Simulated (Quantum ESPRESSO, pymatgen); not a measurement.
**LaMg: is the PBEsol cell converged?**

A determination of LaMg (Journal de Physique (Paris) 46 621 1985; from the Crystallography Open Database) has the symmetry Pm-3m by its coordinates and, in the standard setting, a = 3.9600 Å; the temperature isn't stated. Of 2 other database entries left by a screen for date, conditions and known doubts (one for each paper, copies merged, outliers from papers on other subjects dropped), 2 agree within 0.3 % on the edges; their volumes differ by +0.4 to +0.8 %. The edges are given to two decimals, so volume errors under about 0.4 % aren't resolved. The calculations give a static lattice, without the thermal and zero-point expansion that the measured cell holds, so a cell somewhat smaller than measured can be the better one. The base settings aren't converged: a denser mesh moves the PBEsol volume by -0.3 %. Before PBEsol is judged against this, how far do numerical settings move its result?

Method: plane-wave DFT, scalar-relativistic, without spin-orbit coupling; levels PBEsol, program as each step says, in Quantum ESPRESSO 7.5.

This is a report of a sequence of runs, with most program output left out.

## Step 1: Set-up

Symmetry: Pm-3m, No. 221, cubic system. Conventional cell: a = 3.960 Å, b = 3.960 Å, c = 3.960 Å, α = 90.00°, β = 90.00°, γ = 90.00°. Nearest to La lie 8 Mg at 3.43 Å. Nearest to Mg lie 8 La at 3.43 Å. Farther neighbours are not listed.

## Step 2: PBEsol, the base run (Quantum ESPRESSO, GBRV 1.5 ultrasoft)

The work starts with PBEsol at the base settings of this series. The cutoff is 544 eV.

The input, pw.in:

```
&control
  calculation = 'vc-relax'
  pseudo_dir = './'
  outdir = './tmp'
  disk_io = 'none'
  tstress = .true.
  tprnfor = .true.
  forc_conv_thr = 3.89e-04
  etot_conv_thr = 1.0e-4
  nstep = 60
/
&system
  ibrav = 0
  nat = 2
  ntyp = 2
  ecutwfc = 40
  ecutrho = 240
  occupations = 'smearing'
  smearing = 'fd'
  degauss = 0.00367
/
&electrons
  conv_thr = 1.0e-08
  mixing_beta = 0.4
  electron_maxstep = 120
/
&ions
/
&cell
  press_conv_thr = 0.15
/
ATOMIC_SPECIES
  La 138.905 la_pbesol_v1.uspp.F.UPF
  Mg 24.305 mg_pbesol_v1.4.uspp.F.UPF
CELL_PARAMETERS angstrom
  3.96000000 0.00000000 0.00000000
  0.00000000 3.96000000 0.00000000
  0.00000000 0.00000000 3.96000000
ATOMIC_POSITIONS crystal
  La 0.00000000 0.00000000 0.00000000
  Mg 0.50000000 0.50000000 0.50000000
K_POINTS automatic
  8 8 8 0 0 0
```

Run with:

```bash
> OMP_NUM_THREADS=1 mpirun -n 4 pw.x -nk 4 -in pw.in > pw.x.log
```

The job ended after 28 s (4 MPI ranks of Arm Neoverse V2, shared host; peak memory 0.58 GiB).

Step by step:

| step | energy less that of the first step (eV) | largest force (eV/Å) | volume (Å³) |
| --- | --- | --- | --- |
| 1 | 0.0000 | 0.0000 | 62.10 |
| 2 | -0.0027 | 0.0000 | 61.71 |
| 3 | -0.0058 | 0.0000 | 61.14 |
| 4 | -0.0083 | 0.0000 | 60.28 |
| 5 | -0.0086 | 0.0000 | 59.89 |
| 6 | -0.0085 | 0.0000 | 59.89 |

| conventional cell, symmetrised | before | after | change |
| --- | --- | --- | --- |
| a (Å) | 3.960 | 3.913 | -1.2 % |
| b (Å) | 3.960 | 3.913 | -1.2 % |
| c (Å) | 3.960 | 3.913 | -1.2 % |
| volume (Å³/atom) | 31.05 | 29.95 | -3.5 % |

The relaxed structure:

```
La Mg
1.0
     3.91258    0.00000    0.00000
     0.00000    3.91258    0.00000
     0.00000    0.00000    3.91258
La Mg
1 1
Direct
  0.00000 0.00000 0.00000
  0.50000 0.50000 0.50000
```

Quantum ESPRESSO ends a cell relaxation with one calculation on a basis chosen anew, whose energy isn't comparable with those of the walk. The program keeps the symmetry of the start, so no distortion to lower symmetry was tested.

Conventional cell: a = 3.9126 Å (-1.20 %); volume 29.947 Å³ an atom.

PBEsol: volume error -3.5 %.

## Step 3: PBEsol, cutoff 735 eV

This run takes the base input with another plane-wave cutoff, for wavefunctions and density alike. Stress converges more slowly with the basis than energy does, so cells feel a low cutoff first.

Changes to pw.in since step 2:

```diff
@@ -15,4 +15,4 @@
   ntyp = 2
-  ecutwfc = 40
-  ecutrho = 240
+  ecutwfc = 54
+  ecutrho = 324
   occupations = 'smearing'
```

Wall time 46 s (4 MPI ranks); peak memory 0.8 GiB; 3 min of CPU time.

Conventional cell: a = 3.9124 Å (-1.20 %); volume 29.944 Å³ an atom.

PBEsol, cutoff 735 eV: volume error -3.6 %, against -3.5 % for PBEsol; the edges move by 0.00 % at most.

## Step 4: PBEsol, k-mesh 6×6×6

This run takes the base input with another k-mesh, to see whether the cell has converged in Brillouin-zone sampling.

Changes to pw.in since step 3:

```diff
@@ -15,4 +15,4 @@
   ntyp = 2
-  ecutwfc = 54
-  ecutrho = 324
+  ecutwfc = 40
+  ecutrho = 240
   occupations = 'smearing'
@@ -42,2 +42,2 @@
 K_POINTS automatic
-  8 8 8 0 0 0
+  6 6 6 0 0 0
```

Wall time 21 s (4 MPI ranks); peak memory 0.58 GiB.

Conventional cell: a = 3.9215 Å (-0.97 %); volume 30.153 Å³ an atom.

PBEsol, k-mesh 6×6×6: volume error -2.9 %, against -3.5 % for PBEsol; the edges move by 0.23 % at most.

## Step 5: PBEsol, cutoff 408 eV

Changes to pw.in since step 4:

```diff
@@ -15,4 +15,4 @@
   ntyp = 2
-  ecutwfc = 40
-  ecutrho = 240
+  ecutwfc = 30
+  ecutrho = 180
   occupations = 'smearing'
@@ -42,2 +42,2 @@
 K_POINTS automatic
-  6 6 6 0 0 0
+  8 8 8 0 0 0
```

The job ended after 20 s (4 MPI ranks; peak memory 0.42 GiB; 78 s of CPU time).

Conventional cell: a = 3.8545 Å (-2.66 %); volume 28.634 Å³ an atom.

The last calculation, on a fresh basis, leaves -1.65 GPa. So large a residue means that the walk and the final basis disagree, and the cell can't be trusted at this setting.

PBEsol, cutoff 408 eV: volume error -7.8 %, against -3.5 % for PBEsol; the edges move by 1.48 % at most.

It is left out of the comparison.

## Step 6: PBEsol, k-mesh 10×10×10

Changes to pw.in since step 5:

```diff
@@ -15,4 +15,4 @@
   ntyp = 2
-  ecutwfc = 30
-  ecutrho = 180
+  ecutwfc = 40
+  ecutrho = 240
   occupations = 'smearing'
@@ -42,2 +42,2 @@
 K_POINTS automatic
-  8 8 8 0 0 0
+  10 10 10 0 0 0
```

Wall time 41 s (4 MPI ranks); peak memory 0.58 GiB; 2.7 min of CPU time.

Conventional cell: a = 3.9082 Å (-1.31 %); volume 29.847 Å³ an atom.

PBEsol, k-mesh 10×10×10: volume error -3.9 %, against -3.5 % for PBEsol; the edges move by 0.11 % at most.

## Step 7: PBEsol (QE, PseudoDojo)

Quantum ESPRESSO runs PBEsol again with another set of potentials, PseudoDojo 0.4.1 norm-conserving, and a cutoff of 1143 eV that wasn't tested.

Changes to pw.in since step 6:

```diff
@@ -15,4 +15,4 @@
   ntyp = 2
-  ecutwfc = 40
-  ecutrho = 240
+  ecutwfc = 84
+  ecutrho = 336
   occupations = 'smearing'
@@ -32,4 +32,4 @@
 ATOMIC_SPECIES
-  La 138.905 la_pbesol_v1.uspp.F.UPF
-  Mg 24.305 mg_pbesol_v1.4.uspp.F.UPF
+  La 138.905 La.upf
+  Mg 24.305 Mg.upf
 CELL_PARAMETERS angstrom
@@ -42,2 +42,2 @@
 K_POINTS automatic
-  10 10 10 0 0 0
+  8 8 8 0 0 0
```

Wall time 63 s (4 MPI ranks); peak memory 0.33 GiB; 4.2 min of CPU time.

Conventional cell: a = 3.9082 Å (-1.31 %); volume 29.846 Å³ an atom.

PBEsol (QE, PseudoDojo): volume error -3.9 %, against -3.5 % for PBEsol; the edges move by 0.11 % at most.

## Step 8: PBEsol, one more line

The next run changes the settings shown in the input.

Changes to pw.in since step 7:

```diff
@@ -9,3 +9,3 @@
   etot_conv_thr = 1.0e-4
-  nstep = 60
+  nstep = 30
 /
@@ -15,4 +15,4 @@
   ntyp = 2
-  ecutwfc = 84
-  ecutrho = 336
+  ecutwfc = 40
+  ecutrho = 240
   occupations = 'smearing'
@@ -20,2 +20,3 @@
   degauss = 0.00367
+  encut = 520
 /
@@ -32,4 +33,4 @@
 ATOMIC_SPECIES
-  La 138.905 La.upf
-  Mg 24.305 Mg.upf
+  La 138.905 la_pbesol_v1.uspp.F.UPF
+  Mg 24.305 mg_pbesol_v1.4.uspp.F.UPF
 CELL_PARAMETERS angstrom
```

Elapsed: 0.55 s, on 4 MPI ranks; peak memory 0.07 GiB.

The run ended with an error.

The program's message: “Error in routine  read_namelists (1): bad line in namelist &system: "  encut = 520" (error could be in the previous line)”

The fault put into the input: keyword of another program.

The parser knows no such key and stops before any work. The cure is to delete the line or use this program's own name for the setting.

## Step 9: Side by side

| run | Δa (%) | ΔV (%) | wall time |
| --- | --- | --- | --- |
| PBEsol | -1.20 | -3.5 | 28 s |
| PBEsol, cutoff 735 eV | -1.20 | -3.6 | 46 s |
| PBEsol, k-mesh 6×6×6 | -0.97 | -2.9 | 21 s |
| PBEsol, k-mesh 10×10×10 | -1.31 | -3.9 | 41 s |
| PBEsol (QE, PseudoDojo) | -1.31 | -3.9 | 63 s |

Quantum ESPRESSO times are on 4 MPI ranks of Arm Neoverse V2, shared host.

## Step 10: What came out

| Item | Value |
| --- | --- |
| measured volume | 31.050 Å³ an atom |
| PBEsol, base settings | 29.947 Å³ an atom (-3.5 %) |
| range over the runs of the table | -3.9 to -2.9 % |

In words: Among the runs of the table, settings and potentials move the PBEsol volume by 0.7 points at most (PBEsol, k-mesh 6×6×6) and single edges by 0.23 %, against a volume error of -3.5 % in the base run. A denser mesh and a higher cutoff move no edge by more than 0.12 %, so the base run isn't converged beyond that, and a plateau wasn't shown. With other potentials the volume differs by -0.3 points (PBEsol (QE, PseudoDojo)); their own cutoffs and meshes weren't tested, so this compares set-ups and not programs. Thermal and zero-point motion add to the measured volume, from a few tenths of a percent in stiff or open networks to a few percent in soft salts, soft metals and crystals of the lightest elements. A static lattice lacks it, so the fair target lies below the measured volume, by an amount that wasn't calculated. The other entries differ from the reference by up to 0.8 % in volume. The series held 8 more runs that this account leaves out, of which 1 used unsound settings on purpose. Their results may lie outside the ranges given here.

[Logs are printed without paths, hosts, clocks, repeated set-up lines and the standing remarks that a program may print on its own settings, such as how far it seeks lower states.]

[Hosts, paths, dates, database ids (printed as entryN), source tags and the programs' standing remarks are cut or masked in the printed files.]

[Quantum ESPRESSO's closing line is left out.]
